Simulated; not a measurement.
# CrClO: parallel and opposed starts

Does CrClO prefer parallel or opposed moments?

Main program and level: unnamed code; PBE with U = 3.5 eV on Cr d; plane-wave spin-polarised DFT, collinear, PAW, self-consistent single point; PAW set soft_1.

This is a report of a sequence of runs, with most program output left out.

## Step 1: Starting point

The structure is orthorhombic, space group Pmmn (No. 59). The conventional cell has a = 3.190 Å, b = 3.867 Å, c = 7.952 Å, α = 90.00°, β = 90.00°, γ = 90.00°. Cr has 4 O at 1.98 to 2.03 Å and 2 Cl at 2.32 Å nearest. Cl has 2 Cr at 2.32 Å nearest. O has 4 Cr at 1.98 to 2.03 Å nearest. Farther neighbours and most contacts between anions are not listed.

## Step 2: Run 1 (ferro ++)

The first start has every moment pointing the same way.

File input.yaml:

```yaml
crystal:
  lattice:
    - [3.19007562, 0.0, 0.0]
    - [0.0, 3.86656054, 0.0]
    - [0.0, 0.0, 7.95246044]
  atoms:
    - { symbol: Cr, position: [0.0, 0.0, 0.10604032], spin: 3.0 }
    - { symbol: Cr, position: [0.5, 0.5, 0.89395968], spin: 3.0 }
    - { symbol: Cl, position: [0.0, 0.5, 0.68142194] }
    - { symbol: Cl, position: [0.5, 0.0, 0.31857806] }
    - { symbol: O, position: [0.5, 0.0, 0.9478179] }
    - { symbol: O, position: [0.0, 0.5, 0.0521821] }
magnetization:
  spin_polarized: true
kpoints:
  mp_grid: { grid: [8, 6, 4] }
hamiltonian:
  xc: pbe
  hubbard:
    sites: [{ species: Cr, l: d, u_eff: 3.5 }]
    projectors: ortho-atomic
  pseudopotentials: { kind: paw, paw: { folder: soft_1 } }
scf:
  occupations: { method: fermi_dirac, width: 0.05 }
checkpoint:
  write: ground.run
  compress: false
  write_wavefunctions: false
  write_every: 100000
output:
  write_density: true
  write_potential: true
  elf: true
  volumetric_format: npy
```

Started as:

```bash
$ dft run input.yaml --threads 4 --pin off --max-ram 15360MiB --backend cpu --events-out ev --progress --plain --runs-dir out
```

The job ended after 11 s (4 threads of Intel Xeon Platinum 8375C at 2.90GHz (Ice Lake), shared host; peak memory 0.73 GiB).

Site moment by atom:

```
atom  site moment (μB)
 Cr1              2.49
 Cr2              2.49
 Cl3             -0.03
 Cl4             -0.03
  O5             -0.05
  O6             -0.05
```

The run ends ferromagnetic, with moments up to 2.49 μB.

Spin density in the ac plane at fractional y = 0.000, with atoms of Cr and Cl and O within 0.2 Å of it.

Ten even steps from '_' (-0.1 e/Å³) to '@' (4.2 e/Å³), each cell a mean:
```
________________________________
________________________________
________________________________
________________________________
________________________________
________________________________
________________________________
________________________________
________________________________
________________________________
________________________________
________________________________
________________________________
________________________________
________________________________
________________________________
________________________________
________________________________
________________________________
--::__________________________::
%%**--..__________________..--**
@@##==..__________________..==##
==--..______________________..--
....__________________________..
```
Columns run along a (3.2 Å), rows up along c (8.0 Å). Atoms in or near the plane, at fractional coordinates: Cr at (0.00, 0.11), Cl at (0.50, 0.32), O at (0.50, 0.95).

Valence density in the ac plane at fractional y = 0.000, with atoms of Cr and Cl and O within 0.2 Å of it. It is the smooth field of the valence electrons, not physical close to the nuclei.

Values in e/Å³, 24 rows by 16 columns, each cell a mean:
```
 0  0  0  0  1  2  4  7  8  7  4  2  1  0  0  0
 0  0  0  0  1  2  4  6  7  6  4  2  1  0  0  0
 0  0  0  0  0  1  2  3  3  3  2  1  0  0  0  0
 0  0  0  0  0  0  0  1  1  1  0  0  0  0  0  0
 0  0  0  0  0  0  0  0  0  0  0  0  0  0  0  0
 0  0  0  0  0  0  0  0  0  0  0  0  0  0  0  0
 0  0  0  0  0  0  0  0  0  0  0  0  0  0  0  0
 0  0  0  0  0  0  0  0  0  0  0  0  0  0  0  0
 0  0  0  0  0  0  0  0  0  0  0  0  0  0  0  0
 0  0  0  0  0  0  0  0  0  0  0  0  0  0  0  0
 0  0  0  0  0  0  0  0  0  0  0  0  0  0  0  0
 0  0  0  0  0  0  0  0  0  0  0  0  0  0  0  0
 0  0  0  0  0  0  0  0  0  0  0  0  0  0  0  0
 0  0  0  0  0  0  1  1  1  1  1  0  0  0  0  0
 0  0  0  0  1  1  1  2  2  2  1  1  1  0  0  0
 0  0  0  0  1  2  2  1  1  1  2  2  1  0  0  0
 0  0  0  1  1  2  2  1  1  1  2  2  1  1  0  0
 0  0  0  1  1  1  2  2  2  2  2  1  1  1  0  0
 1  1  1  0  1  1  1  1  1  1  1  1  1  0  1  1
 6  5  2  1  0  0  0  0  0  0  0  0  0  1  2  5
17 14  7  3  1  0  0  0  0  0  0  0  1  3  7 14
20 16  9  3  1  0  0  0  0  0  0  0  1  3  9 16
 9  7  4  1  1  1  1  1  1  1  1  1  1  1  4  7
 2  1  1  1  1  1  2  3  3  3  2  1  1  1  1  1
```
Columns run along a (3.2 Å), rows up along c (8.0 Å). Atoms in or near the plane, at fractional coordinates: Cr at (0.00, 0.11), Cl at (0.50, 0.32), O at (0.50, 0.95).

ELF in the ac plane at fractional y = 0.000, with atoms of Cr and Cl and O within 0.2 Å of it. It is the smooth field of the valence electrons, not physical close to the nuclei.

Ten even steps from '0' (0.00) to '9' (0.90), each cell a mean:
```
1114898535898411
0025888646888520
0013688888886310
0001357787753100
0000012343210000
0000000000000000
0000000000000000
0000000000000000
0000000000000000
0000000000000000
0000000000000000
0000023444320000
0002578888875200
0025899999998520
0147999999999741
0158997535799851
1258997424799852
1137998767899731
2212588888885212
6531135666531135
9864211111112468
9975211222112579
7642135777531246
4311489888984113
```
Columns run along a (3.2 Å), rows up along c (8.0 Å). Atoms in or near the plane, at fractional coordinates: Cr at (0.00, 0.11), Cl at (0.50, 0.32), O at (0.50, 0.95).

## Step 3: Run 2 (antiferro +−)

Now an order with opposed moments, at the same cutoff and smearing.

The shells start from the occupation matrices of the lowest run so far, in the hope that the orders share one orbital state.

File input.yaml:

```yaml
crystal:
  lattice:
    - [3.19007562, 0.0, 0.0]
    - [0.0, 3.86656054, 0.0]
    - [0.0, 0.0, 7.95246044]
  atoms:
    - { symbol: Cr, position: [0.0, 0.0, 0.10604032], spin: 3.0 }
    - { symbol: Cr, position: [0.5, 0.5, 0.89395968], spin: -3.0 }
    - { symbol: Cl, position: [0.0, 0.5, 0.68142194] }
    - { symbol: Cl, position: [0.5, 0.0, 0.31857806] }
    - { symbol: O, position: [0.5, 0.0, 0.9478179] }
    - { symbol: O, position: [0.0, 0.5, 0.0521821] }
magnetization:
  spin_polarized: true
kpoints:
  mp_grid: { grid: [8, 6, 4] }
hamiltonian:
  xc: pbe
  hubbard:
    occupation_matrices:
      a0_more:
        matrix:
          - [0.8576, 0.0, 0.0, -0.2565, 0.0]
          - [0.0, 0.3845, 0.0, 0.0, 0.0]
          - [0.0, 0.0, 0.9817, 0.0, 0.0]
          - [-0.2565, 0.0, 0.0, 0.4833, 0.0]
          - [0.0, 0.0, 0.0, 0.0, 0.9876]
      a0_less:
        matrix:
          - [0.1046, 0.0, 0.0, 0.0581, 0.0]
          - [0.0, 0.2433, 0.0, 0.0, 0.0]
          - [0.0, 0.0, 0.0839, 0.0, 0.0]
          - [0.0581, 0.0, 0.0, 0.2007, 0.0]
          - [0.0, 0.0, 0.0, 0.0, 0.079]
      a1_more:
        matrix:
          - [0.8576, 0.0, 0.0, -0.2565, 0.0]
          - [0.0, 0.3845, 0.0, 0.0, 0.0]
          - [0.0, 0.0, 0.9817, 0.0, 0.0]
          - [-0.2565, 0.0, 0.0, 0.4833, 0.0]
          - [0.0, 0.0, 0.0, 0.0, 0.9876]
      a1_less:
        matrix:
          - [0.1046, 0.0, 0.0, 0.0581, 0.0]
          - [0.0, 0.2433, 0.0, 0.0, 0.0]
          - [0.0, 0.0, 0.0839, 0.0, 0.0]
          - [0.0581, 0.0, 0.0, 0.2007, 0.0]
          - [0.0, 0.0, 0.0, 0.0, 0.079]
    sites:
      - { site: 0, l: d, u_eff: 3.5, starting_ns: [{ spin: up, occupation_matrix: a0_more }, { spin: down, occupation_matrix: a0_less }] }
      - { site: 1, l: d, u_eff: 3.5, starting_ns: [{ spin: up, occupation_matrix: a1_less }, { spin: down, occupation_matrix: a1_more }] }
    projectors: ortho-atomic
  pseudopotentials: { kind: paw, paw: { folder: soft_1 } }
scf:
  occupations: { method: fermi_dirac, width: 0.05 }
  lower_state_search: "off"
checkpoint:
  write: ground.run
  compress: false
  write_wavefunctions: false
  write_every: 100000
```

Elapsed: 13 s, on 4 threads; peak memory 0.67 GiB.

Site moment by atom:

```
atom  site moment (μB)
 Cr1              2.46
 Cr2             -2.46
 Cl3              0.03
 Cl4             -0.03
  O5             -0.02
  O6              0.02
```

The run ends antiferromagnetic, with moments up to 2.46 μB, 5.39 meV an atom above the first run in free energy.

## Step 4: Run 3 (antiferro q=(1/2,0,0) +−+−)

Wavevectors q are in fractions of the reciprocal vectors of the first cell as typed.

The shells start from the occupation matrices of the lowest run so far, in the hope that the orders share one orbital state.

This order needs a doubled cell of 12 atoms.

input.yaml, as its differences from that of step 3:

```diff
@@ -2,3 +2,3 @@
   lattice:
-    - [3.19007562, 0.0, 0.0]
+    - [6.38015124, 0.0, 0.0]
     - [0.0, 3.86656054, 0.0]
@@ -7,7 +7,13 @@
     - { symbol: Cr, position: [0.0, 0.0, 0.10604032], spin: 3.0 }
-    - { symbol: Cr, position: [0.5, 0.5, 0.89395968], spin: -3.0 }
+    - { symbol: Cr, position: [0.5, 0.0, 0.10604032], spin: -3.0 }
+    - { symbol: Cr, position: [0.25, 0.5, 0.89395968], spin: 3.0 }
+    - { symbol: Cr, position: [0.75, 0.5, 0.89395968], spin: -3.0 }
     - { symbol: Cl, position: [0.0, 0.5, 0.68142194] }
-    - { symbol: Cl, position: [0.5, 0.0, 0.31857806] }
-    - { symbol: O, position: [0.5, 0.0, 0.9478179] }
+    - { symbol: Cl, position: [0.5, 0.5, 0.68142194] }
+    - { symbol: Cl, position: [0.25, 0.0, 0.31857806] }
+    - { symbol: Cl, position: [0.75, 0.0, 0.31857806] }
+    - { symbol: O, position: [0.25, 0.0, 0.9478179] }
+    - { symbol: O, position: [0.75, 0.0, 0.9478179] }
     - { symbol: O, position: [0.0, 0.5, 0.0521821] }
+    - { symbol: O, position: [0.5, 0.5, 0.0521821] }
 magnetization:
@@ -15,3 +21,3 @@
 kpoints:
-  mp_grid: { grid: [8, 6, 4] }
+  mp_grid: { grid: [4, 6, 4] }
 hamiltonian:
@@ -50,3 +56,5 @@
       - { site: 0, l: d, u_eff: 3.5, starting_ns: [{ spin: up, occupation_matrix: a0_more }, { spin: down, occupation_matrix: a0_less }] }
-      - { site: 1, l: d, u_eff: 3.5, starting_ns: [{ spin: up, occupation_matrix: a1_less }, { spin: down, occupation_matrix: a1_more }] }
+      - { site: 1, l: d, u_eff: 3.5, starting_ns: [{ spin: up, occupation_matrix: a0_less }, { spin: down, occupation_matrix: a0_more }] }
+      - { site: 2, l: d, u_eff: 3.5, starting_ns: [{ spin: up, occupation_matrix: a1_more }, { spin: down, occupation_matrix: a1_less }] }
+      - { site: 3, l: d, u_eff: 3.5, starting_ns: [{ spin: up, occupation_matrix: a1_less }, { spin: down, occupation_matrix: a1_more }] }
     projectors: ortho-atomic
```

Run time: 45 s. Hardware: 4 threads; peak memory 1.4 GiB.

Site moment by atom:

```
atom  site moment (μB)
 Cr1              2.46
 Cr2             -2.46
 Cr3              2.46
 Cr4             -2.46
 Cl5              0.00
 Cl6              0.00
 Cl7              0.00
 Cl8              0.00
  O9             -0.02
 O10              0.02
 O11             -0.02
 O12              0.02
```

The run ends antiferromagnetic, with moments up to 2.46 μB, 4.24 meV an atom above the first run in free energy.

## Step 5: Run 4 (antiferro q=(0,1/2,0) +−+−)

A self-consistent run from these starting moments shows which magnetic state they lead to.

The shells start from the occupation matrices of the lowest run so far, in the hope that the orders share one orbital state.

This order needs a doubled cell of 12 atoms.

This run holds the same structure in another cell (a 6.380 → 3.190 Å, b 3.867 → 7.733 Å).

input.yaml, the sections that differ from step 4:

```yaml
crystal:
  lattice:
    - [3.19007562, 0.0, 0.0]
    - [0.0, 7.73312108, 0.0]
    - [0.0, 0.0, 7.95246044]
  atoms:
    - { symbol: Cr, position: [0.0, 0.0, 0.10604032], spin: 3.0 }
    - { symbol: Cr, position: [0.0, 0.5, 0.10604032], spin: -3.0 }
    - { symbol: Cr, position: [0.5, 0.25, 0.89395968], spin: 3.0 }
    - { symbol: Cr, position: [0.5, 0.75, 0.89395968], spin: -3.0 }
    - { symbol: Cl, position: [0.0, 0.25, 0.68142194] }
    - { symbol: Cl, position: [0.0, 0.75, 0.68142194] }
    - { symbol: Cl, position: [0.5, 0.0, 0.31857806] }
    - { symbol: Cl, position: [0.5, 0.5, 0.31857806] }
    - { symbol: O, position: [0.5, 0.0, 0.9478179] }
    - { symbol: O, position: [0.5, 0.5, 0.9478179] }
    - { symbol: O, position: [0.0, 0.25, 0.0521821] }
    - { symbol: O, position: [0.0, 0.75, 0.0521821] }
kpoints:
  mp_grid: { grid: [8, 3, 4] }
# magnetization, hamiltonian, scf, checkpoint: as in step 4
```

Run time: 13 s. Hardware: 4 threads; peak memory 1.2 GiB.

The run ends antiferromagnetic, with moments up to 2.45 μB, 10.2 meV an atom above the first run in free energy.

## Step 6: Ranking

Lowest of the starts tried; no proof of the ground state. Ranking, by row:

```
               typed order        final state  order kept  energy over the lowest (meV an atom)  energy (meV a magnetic atom)  largest moment (μB)  net moment (μB a cell)  atoms
                  ferro ++      ferromagnetic         yes                                     0                             0                2.489                       6      6
antiferro q=(1/2,0,0) +-+-  antiferromagnetic         yes                                  4.24                         12.72                2.464                       0     12
              antiferro +-  antiferromagnetic         yes                                 5.394                         16.18                 2.46                       0      6
antiferro q=(0,1/2,0) +-+-  antiferromagnetic         yes                                 10.25                         30.74                2.451                       0     12
```

## Step 7: Against a Heisenberg model

Couplings from a run on the lowest state (constrained moments), the nearest shells, then any above a tenth of the largest J:

```
 pair  distance (Å)  mean J (meV)  range within the shell (meV)
Cr–Cr          3.02          2.61                             0
Cr–Cr          3.19          1.54                             0
Cr–Cr          3.87          6.02                             0
Cr–Cr          5.01        0.0285                             0
Cr–Cr          5.43       0.00225                             0
Cr–Cr          6.25        0.0433                             0
Cr–Cr          6.38        -0.257                             0
Cr–Cr          6.75       0.00984                             0
```

With E = −Σ J e·e over ordered pairs, summed pair by pair out to 11.63 Å, the orders cost (meV a magnetic atom):

```
               typed order  self-consistent  from the couplings
                  ferro ++              0.0                 0.0
antiferro q=(1/2,0,0) +-+-             12.7                17.1
              antiferro +-             16.2                21.4
antiferro q=(0,1/2,0) +-+-             30.7                35.0
```

## Step 8: Summary of results

```json
{
  "lowest state found": "ferromagnetic (typed ferro ++)",
  "largest site moment in that state": "2.49 μB",
  "net moment a cell in that state": "6 μB",
  "next state": "antiferromagnetic, 12.7 meV a magnetic atom higher"
}
```

In words: Of the runs that finished, the ferromagnetic state from the start «ferro ++» lies lowest, with moments up to 2.49 μB, 13 meV a magnetic atom below the next, an antiferromagnetic state. The moments on Cr change by no more than 2 % between the orders, so they keep their size. The couplings rank the orders as the self-consistent runs do; the largest miss is 5.24 meV, on an order at 16.2 meV.

Caveats: Only 4 distinct end states were reached, which is no proof of the ground state: further patterns and wavevectors are not in the ranking. The cell is a computed entry of a database, at its computed volume; whether it is the phase that this substance takes at low temperature was not checked, so the results belong to this structure alone.

[Logs and program files are shortened in this print: banners, set-up blocks, solver, clock and traceback lines can be left out without a mark of their own.]

[Logs are printed without paths, hosts, clocks, repeated set-up lines and the standing remarks that a program may print on its own settings, such as how far it seeks lower states.]

[Hosts, paths, dates, database ids (printed as entryN), source tags and the programs' standing remarks are cut or masked in the printed files.]

[Where a cell is said to come from a database of computed structures, the database is the Materials Project.]
